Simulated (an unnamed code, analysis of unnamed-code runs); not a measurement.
# Preparing SrCl2 (Fm-3m) as a host crystal, part 2 of 2

Aim: the runs on the perfect crystal SrCl2 (Fm-3m) that a defect calculation needs first.

unnamed code; plane-wave PAW DFT, LDA; relaxation of the defect-free supercell from its symmetric sites (the session's first sound run).

So far: Starting point; Defect free supercell relaxed from its symmetric sites.

## Step 3: Defect free supercell relaxed from displaced atoms

This step: plane-wave PAW DFT, LDA; relaxation of the defect-free supercell from random displacements, a test of the host's stability (unnamed code).

pristine.rattled/input.yaml

```yaml
crystal:
  lattice:
    - [-6.8019177575, 6.8019177575, 6.8019177575]
    - [6.8019177575, -6.8019177575, 6.8019177575]
    - [6.8019177575, 6.8019177575, -6.8019177575]
  atoms:
    - { symbol: Sr, position: [0.0, 0.0, 0.0] }
    - { symbol: Sr, position: [0.0, 0.25, 0.75] }
    - { symbol: Sr, position: [0.0, 0.5, 0.5] }
    - { symbol: Sr, position: [0.0, 0.75, 0.25] }
    - { symbol: Sr, position: [0.25, 0.0, 0.75] }
    - { symbol: Sr, position: [0.25, 0.25, 0.5] }
    - { symbol: Sr, position: [0.25, 0.5, 0.25] }
    - { symbol: Sr, position: [0.25, 0.75, 0.0] }
    - { symbol: Sr, position: [0.5, 0.0, 0.5] }
    - { symbol: Sr, position: [0.5, 0.25, 0.25] }
    - { symbol: Sr, position: [0.5, 0.5, 0.0] }
    - { symbol: Sr, position: [0.5, 0.75, 0.75] }
    - { symbol: Sr, position: [0.75, 0.0, 0.25] }
    - { symbol: Sr, position: [0.75, 0.25, 0.0] }
    - { symbol: Sr, position: [0.75, 0.5, 0.75] }
    - { symbol: Sr, position: [0.75, 0.75, 0.5] }
    - { symbol: Cl, position: [0.0, 0.0, 0.25] }
    - { symbol: Cl, position: [0.0, 0.25, 0.0] }
    - { symbol: Cl, position: [0.0, 0.5, 0.75] }
    - { symbol: Cl, position: [0.0, 0.75, 0.5] }
    - { symbol: Cl, position: [0.25, 0.0, 0.0] }
    - { symbol: Cl, position: [0.25, 0.25, 0.75] }
    - { symbol: Cl, position: [0.25, 0.5, 0.5] }
    - { symbol: Cl, position: [0.25, 0.75, 0.25] }
    - { symbol: Cl, position: [0.5, 0.0, 0.75] }
    - { symbol: Cl, position: [0.5, 0.25, 0.5] }
    - { symbol: Cl, position: [0.5, 0.5, 0.25] }
    - { symbol: Cl, position: [0.5, 0.75, 0.0] }
    - { symbol: Cl, position: [0.75, 0.0, 0.5] }
    - { symbol: Cl, position: [0.75, 0.25, 0.25] }
    - { symbol: Cl, position: [0.75, 0.5, 0.0] }
    - { symbol: Cl, position: [0.75, 0.75, 0.75] }
    - { symbol: Cl, position: [0.0, 0.0, 0.75] }
    - { symbol: Cl, position: [0.0, 0.25, 0.5] }
    - { symbol: Cl, position: [0.0, 0.5, 0.25] }
    - { symbol: Cl, position: [0.0, 0.75, 0.0] }
    - { symbol: Cl, position: [0.25, 0.0, 0.5] }
    - { symbol: Cl, position: [0.25, 0.25, 0.25] }
    - { symbol: Cl, position: [0.25, 0.5, 0.0] }
    - { symbol: Cl, position: [0.25, 0.75, 0.75] }
    - { symbol: Cl, position: [0.5, 0.0, 0.25] }
    - { symbol: Cl, position: [0.5, 0.25, 0.0] }
    - { symbol: Cl, position: [0.5, 0.5, 0.75] }
    - { symbol: Cl, position: [0.5, 0.75, 0.5] }
    - { symbol: Cl, position: [0.75, 0.0, 0.0] }
    - { symbol: Cl, position: [0.75, 0.25, 0.75] }
    - { symbol: Cl, position: [0.75, 0.5, 0.5] }
    - { symbol: Cl, position: [0.75, 0.75, 0.25] }
basis:
  ecutwfc: 420
  xc_grid: 2
hamiltonian:
  xc: lda
kpoints:
  mp_grid: { grid: [1, 1, 1] }
scf:
  occupations: { method: fermi_dirac, width: 0.01 }
  max_iter: 80
output:
  forces: true
relax:
  f_tol: 0.01
  max_steps: 120
  random_displacement: { amplitude: 0.08, seed: 57 }
checkpoint:
  write: "../pristine.rattled.run"
  compress: false
  write_wavefunctions: false
  write_every: 100000
```

The run is started by

```bash
> dft run input.yaml --threads 4 --pin off --max-ram 7536MiB --backend cpu --events-out ev --progress --plain --runs-dir out
```

Numbers of over 12 decimals in the logs are rounded to 6 here.

The program printed:

```text
[... repeated set-up lines and file paths are left out, and long positions are rounded to six places ...]
[...]
Crystal: 48 atoms, lattice volume = 1258.792 Å³
Basis set: ecut = 420 eV, 24643 PW (Γ), exchange–correlation on 160×160×160 points (8 copies of the dense FFT grid, shifted against one another)
Bands: 240, of which v1, the nominal top of the filled ones, is band 192 counted from 1 (191 counted from 0)
Symmetry: 1 space group operations
k-points: 1
[...]
SCF iter   1: F=—  HF=-88640.771723 eV  |F-HF|=—  |Δ(HF+E_count)|=         —  Δρ=6.21e-3  dr2=4.52e-1  ethr=1.77e-3  ⟨swp⟩=13.0  Hψ=1500  notcnv=0  defer=3
[...]
SCF iter   6: F=-88640.638122 eV  HF=-88640.638121 eV  |F-HF|=1.17e-6  |Δ(HF+E_count)|=   3.51e-6  Δρ=8.87e-6  dr2=1.65e-6  ethr=6.51e-10  ⟨swp⟩=3.0  Hψ=952  notcnv=0
SCF 1 converged in 6 iterations: F = -88640.638122 eV  dr2 = 1.65e-6
[...]
relax step   1: F+E_penalty+E_count = -88640.63812216 eV  Δ(F+E_penalty+E_count) = +0.000e0 eV  max|allowed force component| = 5.258e-1 eV/Å  Δτ_max = 0.0000 Å  (6 SCF iters, dr2 threshold 2.50e-6 eV, accepted)
[... the SCF cycles and remarks between the steps are left out from here to the last step ...]
relax step   2: F+E_penalty+E_count = -88641.12619817 eV  Δ(F+E_penalty+E_count) = -4.881e-1 eV  max|allowed force component| = 1.965e-1 eV/Å  Δτ_max = 0.1392 Å  (5 SCF iters, dr2 threshold 1.73e-5 eV, accepted)
relax step   3: F+E_penalty+E_count = -88641.19069274 eV  Δ(F+E_penalty+E_count) = -6.449e-2 eV  max|allowed force component| = 3.598e-3 eV/Å  Δτ_max = 0.0533 Å  (5 SCF iters, dr2 threshold 2.41e-6 eV, accepted)
iter 1 solved again at ethr=2.81e-10 eV; its pass at ethr=3.10e-3 eV (dr2=1.08e-6 eV) is discarded
[...]
SCF iter   3: F=-88641.190693 eV  HF=-88641.190693 eV  |F-HF|=5.56e-9  |Δ(HF+E_count)|=   2.01e-7  Δρ=8.13e-7  dr2=1.56e-8  ethr=2.60e-11  ⟨swp⟩=3.0  Hψ=740  notcnv=0
SCF 4 converged in 3 iterations: F = -88641.190693 eV  dr2 = 1.56e-8
relax step   4: F+E_penalty+E_count = -88641.19069286 eV  Δ(F+E_penalty+E_count) = -1.203e-7 eV  max|allowed force component| = 3.580e-3 eV/Å  Δτ_max = 0.0000 Å  (3 SCF iters, accepted)
SCF converged after 3 iterations
Free energy (F): -88641.190693 eV
[...]
Internal energy: -88641.190693 eV  (E = F + TS)
E sigma→0 (E₀):  -88641.190693 eV
Fermi energy:    6.171281 eV
[...]
--- Forces (eV/Å), atoms counted from 1 ---
  atom   1  Sr     0.00159516     0.00357298     0.00147664
  atom   2  Sr     0.00055267     0.00141042     0.00034876
  atom   3  Sr     0.00018324     0.00106535     0.00126975
  atom   4  Sr     0.00127196    -0.00126387    -0.00124861
  atom   5  Sr    -0.00025784    -0.00001013    -0.00134583
  atom   6  Sr     0.00164601     0.00118459    -0.00030495
  atom   7  Sr     0.00018599    -0.00047230    -0.00233953
  atom   8  Sr    -0.00329010     0.00129740    -0.00007768
  atom   9  Sr     0.00207307    -0.00149269     0.00017723
  atom  10  Sr     0.00284740    -0.00183588     0.00303263
  atom  11  Sr     0.00105498     0.00120937    -0.00220175
  atom  12  Sr     0.00039984     0.00043233     0.00223704
  atom  13  Sr    -0.00238328    -0.00225528    -0.00059450
  atom  14  Sr    -0.00270471    -0.00069402    -0.00220473
  atom  15  Sr    -0.00291164    -0.00052219    -0.00204617
  atom  16  Sr    -0.00128854     0.00027327     0.00014050
  atom  17  Cl     0.00167245     0.00093226     0.00339772
  atom  18  Cl     0.00125375     0.00062985    -0.00042539
  atom  19  Cl     0.00123308    -0.00030011    -0.00294826
  atom  20  Cl    -0.00190603    -0.00047592    -0.00340918
  atom  21  Cl    -0.00026730     0.00194370    -0.00119864
  atom  22  Cl     0.00003813     0.00048412     0.00177130
  atom  23  Cl    -0.00131542     0.00224393     0.00358019
  atom  24  Cl     0.00033776    -0.00179068     0.00106760
  atom  25  Cl    -0.00331126    -0.00203348    -0.00318910
  atom  26  Cl    -0.00249288    -0.00220730    -0.00031506
  atom  27  Cl     0.00239169     0.00037117     0.00168886
  atom  28  Cl    -0.00203299     0.00064181     0.00039029
  atom  29  Cl     0.00110168    -0.00037191    -0.00026050
  atom  30  Cl     0.00227632    -0.00098298     0.00114547
  atom  31  Cl     0.00115338     0.00054770    -0.00105364
  atom  32  Cl    -0.00033166    -0.00084837     0.00068722
  atom  33  Cl    -0.00039798    -0.00045126    -0.00168741
  atom  34  Cl     0.00097791    -0.00019428    -0.00072110
  atom  35  Cl    -0.00122331    -0.00112691     0.00096528
  atom  36  Cl     0.00020915    -0.00262018    -0.00151904
  atom  37  Cl    -0.00033523     0.00008036    -0.00138593
  atom  38  Cl     0.00122516     0.00097198     0.00292985
  atom  39  Cl     0.00168913     0.00151526    -0.00003718
  atom  40  Cl    -0.00240227     0.00207872    -0.00118128
  atom  41  Cl    -0.00156210    -0.00092675     0.00221608
  atom  42  Cl     0.00031049    -0.00148726    -0.00042166
  atom  43  Cl    -0.00036900     0.00161469     0.00151494
  atom  44  Cl    -0.00059857    -0.00104417     0.00178663
  atom  45  Cl    -0.00164542    -0.00040900     0.00078250
  atom  46  Cl     0.00104579    -0.00047231    -0.00162423
  atom  47  Cl     0.00088373     0.00038112    -0.00114847
  atom  48  Cl     0.00341681     0.00141512     0.00227012
  max |Σ_I F_I| component: 1.32e-5 eV/Å
--- Relaxed structure (4 steps of the walk, 4 accepted, 0 SCFs on fresh bases) ---
  F+E_penalty+E_count = -88641.19069286 eV   max|allowed force component| = 3.580e-3 eV/Å
  atoms:
    - { symbol: Sr, position: [0.000704, 0.001061, 0.000400] }
    - { symbol: Sr, position: [0.000907, 0.251166, 0.750477] }
    - { symbol: Sr, position: [0.000833, 0.501194, 0.500529] }
    - { symbol: Sr, position: [0.001007, 0.751137, 0.250591] }
    - { symbol: Sr, position: [0.251079, 0.001368, 0.750617] }
    - { symbol: Sr, position: [0.250822, 0.251053, 0.500416] }
    - { symbol: Sr, position: [0.250951, 0.501083, 0.250536] }
    - { symbol: Sr, position: [0.250926, 0.751304, 0.000633] }
    - { symbol: Sr, position: [0.501047, 0.001157, 0.500703] }
    - { symbol: Sr, position: [0.500848, 0.250982, 0.250579] }
    - { symbol: Sr, position: [0.500847, 0.501119, 0.000426] }
    - { symbol: Sr, position: [0.500760, 0.751144, 0.750606] }
    - { symbol: Sr, position: [0.750914, 0.001097, 0.250648] }
    - { symbol: Sr, position: [0.751096, 0.251359, 0.000702] }
    - { symbol: Sr, position: [0.751056, 0.501344, 0.750640] }
    - { symbol: Sr, position: [0.750861, 0.751087, 0.500514] }
    - { symbol: Cl, position: [0.000660, 0.000866, 0.250454] }
    - { symbol: Cl, position: [0.000949, 0.251168, 0.000526] }
    - { symbol: Cl, position: [0.001047, 0.501311, 0.750518] }
    - { symbol: Cl, position: [0.001070, 0.751432, 0.500654] }
    - { symbol: Cl, position: [0.250909, 0.001282, 0.000492] }
    - { symbol: Cl, position: [0.250852, 0.251083, 0.750470] }
    - { symbol: Cl, position: [0.250693, 0.501071, 0.500502] }
    - { symbol: Cl, position: [0.250999, 0.751035, 0.250651] }
    - { symbol: Cl, position: [0.501187, 0.001459, 0.750791] }
    - { symbol: Cl, position: [0.501098, 0.251349, 0.500815] }
    - { symbol: Cl, position: [0.500708, 0.500918, 0.250444] }
    - { symbol: Cl, position: [0.500849, 0.751262, 0.000650] }
    - { symbol: Cl, position: [0.750915, 0.001017, 0.500508] }
    - { symbol: Cl, position: [0.750861, 0.250991, 0.250561] }
    - { symbol: Cl, position: [0.750981, 0.501217, 0.000423] }
    - { symbol: Cl, position: [0.750856, 0.751123, 0.750594] }
    - { symbol: Cl, position: [0.000906, 0.001181, 0.750543] }
    - { symbol: Cl, position: [0.000892, 0.251122, 0.500507] }
    - { symbol: Cl, position: [0.000897, 0.501176, 0.250640] }
    - { symbol: Cl, position: [0.001151, 0.751299, 0.000696] }
    - { symbol: Cl, position: [0.251065, 0.001218, 0.500512] }
    - { symbol: Cl, position: [0.250695, 0.250882, 0.250489] }
    - { symbol: Cl, position: [0.250847, 0.501132, 0.000419] }
    - { symbol: Cl, position: [0.250907, 0.751369, 0.750565] }
    - { symbol: Cl, position: [0.500836, 0.001138, 0.250739] }
    - { symbol: Cl, position: [0.501121, 0.251322, 0.000712] }
    - { symbol: Cl, position: [0.500762, 0.501159, 0.750487] }
    - { symbol: Cl, position: [0.500898, 0.751077, 0.500693] }
    - { symbol: Cl, position: [0.750876, 0.001190, 0.000629] }
    - { symbol: Cl, position: [0.751123, 0.251274, 0.750561] }
    - { symbol: Cl, position: [0.750916, 0.501188, 0.500462] }
    - { symbol: Cl, position: [0.750709, 0.750804, 0.250368] }
```

Run time: 18 s. Hardware: 4 threads of Intel Xeon Platinum 8488C (Sapphire Rapids), shared host; peak memory 1.2 GiB.

Step by step:

| step | energy less that of the first step (eV) | largest force component (eV/Å) |
| --- | --- | --- |
| 1 | 0.0000 | 0.5258 |
| 2 | -0.4881 | 0.1965 |
| 3 | -0.5526 | 0.0036 |
| 4 | -0.5526 | 0.0036 |

The relaxation ends 12 meV an atom lower than the displaced start, with a largest force component of 0.0036 eV/Å.

## Step 4: Results

```
supercell relaxed in its symmetry less the displaced and relaxed one : 0.000 eV
```

In words: The energy fell by 0.553 eV from the randomly displaced start; the atoms end within 0.005 Å of the sites as typed, once the mean shift is taken out. The displaced cell ends within 0.01 eV of the symmetric one relaxed in its symmetry, so no lower structure shows in this supercell. All at zero temperature.

[Logs are printed without paths, hosts, clocks, repeated set-up lines and the standing remarks that a program may print on its own settings, such as how far it seeks lower states.]

[Hosts, paths, dates, database ids (printed as entryN), source tags and the programs' standing remarks are cut or masked in the printed files.]

[Runs of the host that timed out are not shown.]

[For some hosts the program warned that the k-mesh of the response run may be too coarse for force constants and the static dielectric constant; such warnings are not always shown.]
